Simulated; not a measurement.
**One crystal, many levels of theory: MoS2 (P6_3/mmc)**

What gap does each level of theory give for MoS2 (P6_3/mmc), and in what time?

Main program and level: unnamed code; density functionals, hybrids and G0W0, plane waves, PAW.

Most raw output is cut from this account.

The database entry behind the starting cell differs from later determinations by our own check (about 0.3 % long), so it need not match the best structure at ambient conditions.

In doubt: masses and optical values from hybrid runs of this build are listed as unsure (steps 7, 8), which bears on the screening that GW takes from such a start.

## 1. The structure

Symmetry: P6_3/mmc, No. 194, hexagonal system. The conventional cell has a = 3.169 Å, b = 3.169 Å, c = 12.324 Å, α = 90.00°, β = 90.00°, γ = 120.00°. Nearest to Mo lie 6 S at 2.41 Å. Nearest to S lie 3 Mo at 2.41 Å. Farther neighbours and most contacts between anions are not listed.

Structure file:

```cif
data_structure
_symmetry_space_group_name_H-M 'P6_3/mmc'
_symmetry_Int_Tables_number 194
_cell_length_a 3.1690
_cell_length_b 3.1690
_cell_length_c 12.3240
_cell_angle_alpha 90.000
_cell_angle_beta 90.000
_cell_angle_gamma 120.000
_cell_volume 107.18
loop_
_atom_site_label
_atom_site_type_symbol
_atom_site_symmetry_multiplicity
_atom_site_Wyckoff_symbol
_atom_site_fract_x
_atom_site_fract_y
_atom_site_fract_z
_atom_site_occupancy
Mo1 Mo 2 c 0.33333 0.66667 0.25000 1
S1 S 4 f 0.33333 0.66667 0.62300 1
```

The cell and positions come from the Crystallography Open Database and are kept as given unless a step says otherwise.

The logs state that the PAW files were generated under PBE.

## 2. PBE on the 12×12×2 mesh

Levels along a band path and on the mesh show where this functional puts the band edges.

This step: DFT, PBE, plane waves, PAW; PAW set soft_1.

The input, input.yaml:

```yaml
crystal:
  lattice:
    - [3.169, 0.0, 0.0]
    - [-1.5845, 2.7444345046, 0.0]
    - [0.0, 0.0, 12.324]
  atoms:
    - { symbol: Mo, position: [0.3333333333, 0.6666666667, 0.25] }
    - { symbol: Mo, position: [0.6666666667, 0.3333333333, 0.75] }
    - { symbol: S, position: [0.3333333333, 0.6666666667, 0.623] }
    - { symbol: S, position: [0.6666666667, 0.3333333333, 0.123] }
    - { symbol: S, position: [0.3333333333, 0.6666666667, 0.877] }
    - { symbol: S, position: [0.6666666667, 0.3333333333, 0.377] }
kpoints:
  mp_grid: { grid: [12, 12, 2] }
  band_path:
    path:
      - [[0.0, 0.0, 0.0], [0.5, 0.0, 0.0], [0.33333333, 0.33333333, 0.0], [0.0, 0.0, 0.0], [0.0, 0.0, 0.5], [0.5, 0.0, 0.5], [0.33333333, 0.33333333, 0.5], [0.0, 0.0, 0.5]]
      - [[0.5, 0.0, 0.5], [0.5, 0.0, 0.0]]
      - [[0.33333333, 0.33333333, 0.5], [0.33333333, 0.33333333, 0.0]]
    npoints: 10
hamiltonian:
  xc: pbe
  pseudopotentials: { kind: paw, paw: { folder: soft_1 } }
scf:
  occupations: { method: fermi_dirac, width: 0.02 }
  n_extra_bands: 6
output:
  eigenvalues: true
  write_density: true
  write_potential: true
  elf: true
  volumetric_format: npy
```

Command:

```console
> dft run input.yaml --threads 4 --pin off --max-ram 138240MiB --backend cuda --events-out ev --progress --plain --runs-dir out --devices 1 --max-vram 26GiB
```

The job ended after 7 s (1 × NVIDIA H100 80GB HBM3 (shared by 3 runs) with 4 threads of AMD EPYC 7R13 (Zen 3), shared host; peak memory 0.95 GiB).

This step gave:

```yaml
filled_bands: 26
gap: 0.8851 eV
valence_top_at: Γ
conduction_bottom_at: k = (0.167, 0.167, 0.000)
least_direct_gap: 1.654 eV
```

Over mesh and path the gap is 0.885 eV, from k = Γ to k = (0.167, 0.167, 0.000). The least direct gap found is 1.654 eV, at k = (0.333, 0.333, 0.000).

## 3. PBE+SOC on the 12×12×2 mesh

This run has two-component orbitals with spin-orbit coupling.

This step: DFT, PBE with spin-orbit coupling, plane waves, PAW; PAW set soft_1.

The input, input.yaml:

```yaml
crystal:
  lattice:
    - [3.169, 0.0, 0.0]
    - [-1.5845, 2.7444345046, 0.0]
    - [0.0, 0.0, 12.324]
  atoms:
    - { symbol: Mo, position: [0.3333333333, 0.6666666667, 0.25] }
    - { symbol: Mo, position: [0.6666666667, 0.3333333333, 0.75] }
    - { symbol: S, position: [0.3333333333, 0.6666666667, 0.623] }
    - { symbol: S, position: [0.6666666667, 0.3333333333, 0.123] }
    - { symbol: S, position: [0.3333333333, 0.6666666667, 0.877] }
    - { symbol: S, position: [0.6666666667, 0.3333333333, 0.377] }
kpoints:
  mp_grid: { grid: [12, 12, 2] }
  band_path:
    path:
      - [0.0, 0.0, 0.0]
      - [0.5, 0.0, 0.0]
      - [0.33333333, 0.33333333, 0.0]
      - [0.0, 0.0, 0.5]
      - [0.5, 0.0, 0.5]
      - [0.33333333, 0.33333333, 0.5]
      - [0.1666666667, 0.1666666667, 0.0]
    npoints: 1
hamiltonian:
  xc: pbe
  pseudopotentials: { kind: paw_fr, paw: { folder: soft_1 } }
scf:
  occupations: { method: fermi_dirac, width: 0.02 }
  n_extra_bands: 12
magnetization:
  noncollinear: true
  spin_orbit: true
output:
  eigenvalues: true
```

It took 13 s on 1 × NVIDIA H100 80GB HBM3 (shared by 3 runs) with 4 threads; peak memory 0.95 GiB; 7.7 s of CPU time.

Numbers from this step:

```yaml
gap: 0.8796 eV
valence_top_at: Γ
conduction_bottom_at: k = (0.167, 0.167, 0.000)
least_direct_gap: 1.621 eV
```

Over mesh and listed points the gap is 0.880 eV, from k = Γ to k = (0.167, 0.167, 0.000). The least direct gap found is 1.621 eV, at k = (0.333, 0.333, 0.000). PBE+SOC against PBE: 0.880 − 0.885 = −0.005 eV, with the same mesh, set of files (read in its fully relativistic form for the spin-orbit run) and cutoff, and both edges at the same k points. The spin-orbit run sees mesh and listed points alone, so its gap is an upper bound: the coupling can move an edge off these points, and the change over the zone, its sign included where it is small, is not known.

## 4. HSE06 on the 6×6×2 mesh

HSE06 mixes in a quarter of exact exchange at short range.

This step: DFT, HSE06, plane waves, PAW; PAW set soft_1.

Edit input.yaml of step 3 so:

```diff
@@ -13,3 +13,3 @@
 kpoints:
-  mp_grid: { grid: [12, 12, 2] }
+  mp_grid: { grid: [6, 6, 2] }
   band_path:
@@ -25,11 +25,12 @@
 hamiltonian:
-  xc: pbe
-  pseudopotentials: { kind: paw_fr, paw: { folder: soft_1 } }
+  xc: hse06
+  pseudopotentials: { kind: paw, paw: { folder: soft_1 } }
 scf:
-  occupations: { method: fermi_dirac, width: 0.02 }
-  n_extra_bands: 12
-magnetization:
-  noncollinear: true
-  spin_orbit: true
+  occupations: { method: fixed }
+  n_extra_bands: 6
 output:
   eigenvalues: true
+  write_density: true
+  write_potential: true
+  elf: true
+  volumetric_format: npy
```

It took 14 s on 1 × NVIDIA H100 80GB HBM3 (shared by 3 runs) with 4 threads; peak memory 1.3 GiB.

This step gave:

| Quantity | Value |
| --- | --- |
| gap | 1.445 eV |
| valence top at | Γ |
| conduction bottom at | k = (0.167, 0.167, 0.000) |
| least direct gap | 2.116 eV |
| exact-exchange fraction | 0.25 |

Over mesh and listed points the gap is 1.445 eV, from k = Γ to k = (0.167, 0.167, 0.000). The least direct gap found is 2.116 eV, at k = (0.333, 0.333, 0.000). HSE06 against PBE: 1.445 − 0.885 = +0.560 eV. The runs also differ in mesh (12×12×2 and 6×6×2), so how much of this comes from the functional alone is not known.

## 5. HSE06+SOC on the 6×6×2 mesh

This step: DFT, HSE06 with spin-orbit coupling, plane waves, PAW; PAW set soft_1.

Edit input.yaml of step 4 so:

```diff
@@ -26,11 +26,10 @@
   xc: hse06
-  pseudopotentials: { kind: paw, paw: { folder: soft_1 } }
+  pseudopotentials: { kind: paw_fr, paw: { folder: soft_1 } }
 scf:
-  occupations: { method: fixed }
-  n_extra_bands: 6
+  occupations: { method: fermi_dirac, width: 0.02 }
+  n_extra_bands: 12
+magnetization:
+  noncollinear: true
+  spin_orbit: true
 output:
   eigenvalues: true
-  write_density: true
-  write_potential: true
-  elf: true
-  volumetric_format: npy
```

It took 44 s on 1 × NVIDIA H100 80GB HBM3 (shared by 3 runs) with 4 threads; peak memory 2.1 GiB; 85 s of CPU time.

Numbers from this step:

* gap: 1.438 eV
* valence top at: Γ
* conduction bottom at: k = (0.167, 0.167, 0.000)
* least direct gap: 2.063 eV
* exact-exchange fraction: 0.25

Over mesh and listed points the gap is 1.438 eV, from k = Γ to k = (0.167, 0.167, 0.000). The least direct gap found is 2.063 eV, at k = (0.333, 0.333, 0.000). HSE06+SOC against HSE06: 1.438 − 1.445 = −0.007 eV, with the same mesh, set of files (read in its fully relativistic form for the spin-orbit run) and cutoff, and both edges at the same k points. The spin-orbit run sees mesh and listed points alone, so its gap is an upper bound: the coupling can move an edge off these points, and the change over the zone, its sign included where it is small, is not known.

## 6. G0W0@PBE, 9×9×2 mesh, 1802 empty bands, screening to 380 eV, hard PAW files

G0W0 replaces the xc potential by a self-energy built once from the orbitals of the start. Levels are corrected in the window of bands that the input names, at points of the mesh.

This step: G0W0 on PBE, plane waves, PAW.

The input, input.yaml:

```yaml
crystal:
  lattice:
    - [3.169, 0.0, 0.0]
    - [-1.5845, 2.7444345046, 0.0]
    - [0.0, 0.0, 12.324]
  atoms:
    - { symbol: Mo, position: [0.3333333333, 0.6666666667, 0.25] }
    - { symbol: Mo, position: [0.6666666667, 0.3333333333, 0.75] }
    - { symbol: S, position: [0.3333333333, 0.6666666667, 0.623] }
    - { symbol: S, position: [0.6666666667, 0.3333333333, 0.123] }
    - { symbol: S, position: [0.3333333333, 0.6666666667, 0.877] }
    - { symbol: S, position: [0.6666666667, 0.3333333333, 0.377] }
kpoints:
  mp_grid: { grid: [9, 9, 2] }
hamiltonian:
  xc: pbe
  pseudopotentials: { kind: paw, source: dft }
scf:
  occupations: { method: fixed }
gw:
  n_empty_bands: 1802
  ecut_chi: 380
  qp_bands: [v2, c2]
  qp_kpoints: band_edges
  screening: { model: contour_deformation }
```

Wall time 13 min (1 × NVIDIA H100 80GB HBM3 (shared by 3 runs) with 4 threads); peak memory 16 GiB.

Numbers from this step:

* bands summed: 1828
* RPA ε∞ on this mesh (eigenvalues): 6.194, 14.56, 14.56
* plane waves in the screening matrix: 1755
* G0W0 gap over the corrected points: 1.360 eV
* k of the valence top: 0, 0, 0
* k of the conduction bottom: 0.1111, 0.2222, 0
* starting gap on the mesh: 0.9599 eV
* Z at the valence top: 0.7339
* Z at the conduction bottom: 0.7433
* least direct G0W0 gap over the corrected points: 2.038 eV

Over 17 of 24 irreducible mesh points the G0W0 gap is 1.360 eV, from k = Γ to k = (0.111, 0.222, 0.000). The PBE gap of this run on the mesh is 0.960 eV. The two states that bound the G0W0 gap lie that far apart at the start, so the correction of the gap is 1.360 − 0.960 = +0.400 eV.

## 7. G0W0@HSE06, 9×9×2 mesh, 637 empty bands, screening to 190 eV, hard PAW files

This step: G0W0 on HSE06, plane waves, PAW.

Edit input.yaml of step 6 so:

```diff
@@ -15,3 +15,3 @@
 hamiltonian:
-  xc: pbe
+  xc: hse06
   pseudopotentials: { kind: paw, source: dft }
@@ -20,4 +20,4 @@
 gw:
-  n_empty_bands: 1802
-  ecut_chi: 380
+  n_empty_bands: 637
+  ecut_chi: 190.0
   qp_bands: [v2, c2]
```

Run time: 3.3 min. Hardware: 1 × NVIDIA H100 80GB HBM3 (shared by 3 runs) with 4 threads; peak memory 4.3 GiB.

Numbers from this step:

```
bands summed                                    : 663
RPA ε∞ on this mesh (eigenvalues)               : 5.114, 11.61, 11.61
plane waves in the screening matrix             : 675
G0W0 gap over the corrected points              : 1.551 eV
k of the valence top                            : 0, 0, 0
k of the conduction bottom                      : 0.1111, 0.2222, 0
starting gap on the mesh                        : 1.512 eV
Z at the valence top                            : 0.7639
Z at the conduction bottom                      : 0.7713
least direct G0W0 gap over the corrected points : 2.204 eV
```

Over 16 of 24 irreducible mesh points the G0W0 gap is 1.551 eV, from k = Γ to k = (0.111, 0.222, 0.000). The HSE06 gap of this run on the mesh is 1.512 eV. Other states bound it: the two that bound the G0W0 gap lie 1.526 eV apart in HSE06, so state for state the correction is 1.551 − 1.526 = +0.025 eV, while gap against gap it is 1.551 − 1.512 = +0.039 eV. G0W0@HSE06 against G0W0@PBE with 663 bands (a further run, in the table below): 1.551 − 1.339 = +0.212 eV, with the same mesh, files and cutoffs, and both edges at the same k points.

## 8. G0W0@PBE0, 9×9×2 mesh, 637 empty bands, screening to 190 eV, hard PAW files

This step: G0W0 on PBE0, plane waves, PAW.

Edit input.yaml of step 7 so:

```diff
@@ -15,3 +15,3 @@
 hamiltonian:
-  xc: hse06
+  xc: pbe0
   pseudopotentials: { kind: paw, source: dft }
```

It took 3.2 min on 1 × NVIDIA H100 80GB HBM3 (shared by 3 runs) with 4 threads; peak memory 4.2 GiB; 5.3 min of CPU time.

This step gave:

* bands summed: 663
* RPA ε∞ on this mesh (eigenvalues): 4.723, 10.11, 10.11
* plane waves in the screening matrix: 675
* G0W0 gap over the corrected points: 1.681 eV
* k of the valence top: 0, 0, 0
* k of the conduction bottom: 0.1111, 0.2222, 0
* starting gap on the mesh: 2.162 eV
* Z at the valence top: 0.7812
* Z at the conduction bottom: 0.7874
* least direct G0W0 gap over the corrected points: 2.323 eV

Over 15 of 24 irreducible mesh points the G0W0 gap is 1.681 eV, from k = Γ to k = (0.111, 0.222, 0.000). The PBE0 gap of this run on the mesh is 2.162 eV. Other states bound it: the two that bound the G0W0 gap lie 2.197 eV apart in PBE0, so state for state the correction is 1.681 − 2.197 = −0.516 eV, while gap against gap it is 1.681 − 2.162 = −0.481 eV. G0W0@PBE0 against G0W0@HSE06 with 663 bands: 1.681 − 1.551 = +0.130 eV, with the same mesh, files and cutoffs, and both edges at the same k points. The program's warnings for this run: coarse exchange mesh.

## 9. The ladder

Each gap is the least one over the points named; times are wall times on shared hosts, not benchmarks. A G0W0 time includes the run's own self-consistent start. Runs with listed points see these and the mesh alone, so an edge that moves elsewhere is missed. Rows marked * are further runs, not shown as steps, whose inputs differ from the G0W0 step on the same start in the columns given; solver thresholds can differ too.

```
     level     mesh       files, cutoff  bands summed, screening                            points  gap (eV)  valence top      conduction bottom  least direct gap (eV)     time
       PBE  12×12×2  soft_1 PAW, 420 eV                        -                     mesh and path     0.885            Γ  (0.167, 0.167, 0.000)                  1.654      7 s
   PBE+SOC  12×12×2  soft_1 PAW, 420 eV                        -            mesh and listed points     0.880            Γ  (0.167, 0.167, 0.000)                  1.621     13 s
     HSE06    6×6×2  soft_1 PAW, 420 eV                        -            mesh and listed points     1.445            Γ  (0.167, 0.167, 0.000)                  2.116     14 s
 HSE06+SOC    6×6×2  soft_1 PAW, 420 eV                        -            mesh and listed points     1.438            Γ  (0.167, 0.167, 0.000)                  2.063     44 s
 G0W0@PBE*    9×9×2    hard PAW, 510 eV              306, 110 eV  17 of 24 irreducible mesh points     1.301            Γ  (0.111, 0.222, 0.000)                  2.065     38 s
 G0W0@PBE*    9×9×2    hard PAW, 510 eV              663, 190 eV  17 of 24 irreducible mesh points     1.339            Γ  (0.111, 0.222, 0.000)                  2.060  1.8 min
 G0W0@PBE*    9×9×2    hard PAW, 510 eV             1105, 270 eV  17 of 24 irreducible mesh points     1.352            Γ  (0.111, 0.222, 0.000)                  2.048  4.7 min
  G0W0@PBE    9×9×2    hard PAW, 510 eV             1828, 380 eV  17 of 24 irreducible mesh points     1.360            Γ  (0.111, 0.222, 0.000)                  2.038   13 min
 G0W0@PBE*  12×12×2    hard PAW, 510 eV              306, 110 eV  23 of 38 irreducible mesh points     1.211            Γ  (0.167, 0.167, 0.000)                  2.060  1.9 min
G0W0@HSE06    9×9×2    hard PAW, 510 eV              663, 190 eV  16 of 24 irreducible mesh points     1.551            Γ  (0.111, 0.222, 0.000)                  2.204  3.3 min
 G0W0@PBE0    9×9×2    hard PAW, 510 eV              663, 190 eV  15 of 24 irreducible mesh points     1.681            Γ  (0.111, 0.222, 0.000)                  2.323  3.2 min
```

## 10. Summary of results

```json
{
  "PBE, over mesh and path": "0.885 eV",
  "PBE+SOC, over mesh and listed points": "0.880 eV",
  "HSE06, over mesh and listed points": "1.445 eV",
  "HSE06+SOC, over mesh and listed points": "1.438 eV",
  "G0W0@PBE (1828 bands, 9×9×2), over 17 of 24 irreducible mesh points": "1.360 eV",
  "G0W0@HSE06, over 16 of 24 irreducible mesh points": "1.551 eV",
  "G0W0@PBE0, over 15 of 24 irreducible mesh points": "1.681 eV",
  "known limits": "finite bands, screening cutoff and k mesh; no spin-orbit coupling in G0W0"
}
```

The rows run from 0.880 eV (PBE+SOC) to 1.681 eV (G0W0@PBE0). They differ in mesh, files, plane-wave cutoff, bands and screening cutoff of G0W0 and the points over which the gap was sought as well as in level, so only pairs that share these are like for like. PBE+SOC against PBE: 0.880 − 0.885 = −0.005 eV, with the same mesh, set of files (read in its fully relativistic form for the spin-orbit run) and cutoff, and both edges at the same k points. The spin-orbit run sees mesh and listed points alone, so its gap is an upper bound: the coupling can move an edge off these points, and the change over the zone, its sign included where it is small, is not known. HSE06+SOC against HSE06: 1.438 − 1.445 = −0.007 eV, with the same mesh, set of files (read in its fully relativistic form for the spin-orbit run) and cutoff, and both edges at the same k points. The spin-orbit run sees mesh and listed points alone, so its gap is an upper bound: the coupling can move an edge off these points, and the change over the zone, its sign included where it is small, is not known. G0W0@HSE06 against G0W0@PBE with 663 bands: 1.551 − 1.339 = +0.212 eV, with the same mesh, files and cutoffs, and both edges at the same k points. G0W0@PBE0 against G0W0@HSE06 with 663 bands: 1.681 − 1.551 = +0.130 eV, with the same mesh, files and cutoffs, and both edges at the same k points. G0W0@PBE (1828 bands, 9×9×2) moves the gap of its own start on the mesh by 1.360 − 0.960 = +0.400 eV, between the same two levels. Over mesh and path, PBE puts the conduction bottom at k = (0.167, 0.167, 0.000), where no G0W0 correction was computed. The G0W0 gap over the whole zone is therefore not known from this run; at its settings it can only be equal to or under the 1.360 eV found, and no correction is carried over from another point. For the start itself the gap is 0.885 eV over mesh and path and 0.960 eV on the mesh of the G0W0 run, in runs that differ in mesh (12×12×2 and 9×9×2), files (soft_1 PAW and hard PAW) and plane-wave cutoff (420 eV and 510 eV). G0W0@HSE06 moves the gap of its own start on the mesh by 1.551 − 1.512 = +0.039 eV, with other states at the edges (they lie 1.526 eV apart at the start). Over mesh and listed points, HSE06 puts the conduction bottom at k = (0.167, 0.167, 0.000), where no G0W0 correction was computed. The G0W0 gap over the whole zone is therefore not known from this run; at its settings it can only be equal to or under the 1.551 eV found, and no correction is carried over from another point. For the start itself the gap is 1.445 eV over mesh and listed points and 1.512 eV on the mesh of the G0W0 run, in runs that differ in mesh (6×6×2 and 9×9×2), files (soft_1 PAW and hard PAW) and plane-wave cutoff (420 eV and 510 eV). G0W0@PBE0 moves the gap of its own start on the mesh by 1.681 − 2.162 = −0.481 eV, with other states at the edges (they lie 2.197 eV apart at the start). No PBE0 run over points off the mesh is shown, so for G0W0@PBE0 the gap over the whole zone is not known. What spin-orbit coupling does to the G0W0 levels was not computed, so no sum with the G0W0 gap is formed. For G0W0@PBE: from 306 bands and 110 eV to 1828 bands and 380 eV the gap moves by 1.360 − 1.301 = +0.059 eV (rung by rung 1.301, 1.339, 1.352, 1.360 eV); bands and screening cutoff rise together, so their parts are not told apart. A line in one over the bands through the two highest rungs gives 1.360 + (1.360 − 1.352) × 1105 / (1828 − 1105) = 1.372 eV, and through the pair below 1.352 + (1.352 − 1.339) × 663 / (1105 − 663) = 1.372 eV. The two agree within 0.03 eV and the same two states bound the gap in each rung, so 1.372 eV is taken as an estimate of the limit on this mesh. The other G0W0 rows are shown at one basis each (663 bands), so their distance from the limit is not known here. With the 12×12×2 mesh in place of the 9×9×2 mesh and all else as in the G0W0@PBE row with 306 bands, the gap differs by 1.211 − 1.301 = −0.090 eV, and that of the start by 0.885 − 0.960 = −0.075 eV; an edge lies at another k point, so this need not be the shift of one pair of states. For G0W0@PBE0: the program's warnings for this run: coarse exchange mesh. The G0W0 runs are scalar-relativistic. G0W0 is shown with one set of atomic data (hard PAW), so the error from the files is not known here.

[Paths, hosts, dates, memory and timing lines, banners, echoed tables and standing remarks are left out of the program output.]

[Logs are printed without paths, hosts, clocks, repeated set-up lines and the standing remarks that a program may print on its own settings, such as how far it seeks lower states.]

[Runs of the session that timed out or met a known fault of the program may be left out.]

[Cells called generated may have been cut or substituted from an entry of the Crystallography Open Database or the Materials Project.]

[Hosts, paths, dates, database ids (printed as entryN), source tags and the programs' standing remarks are cut or masked in the printed files.]

[Where an RPA ε∞ is given, it is that of the G0W0 mesh and is not shown converged in it. Names of k-points follow the symmetry that the program found, which can be lower than the space group named. Band edges on a path are those of the sampled points; other points can move an edge, and change direct to indirect where valleys lie close.]

[Hybrid gaps are those of their k-mesh and are not shown converged in it.]
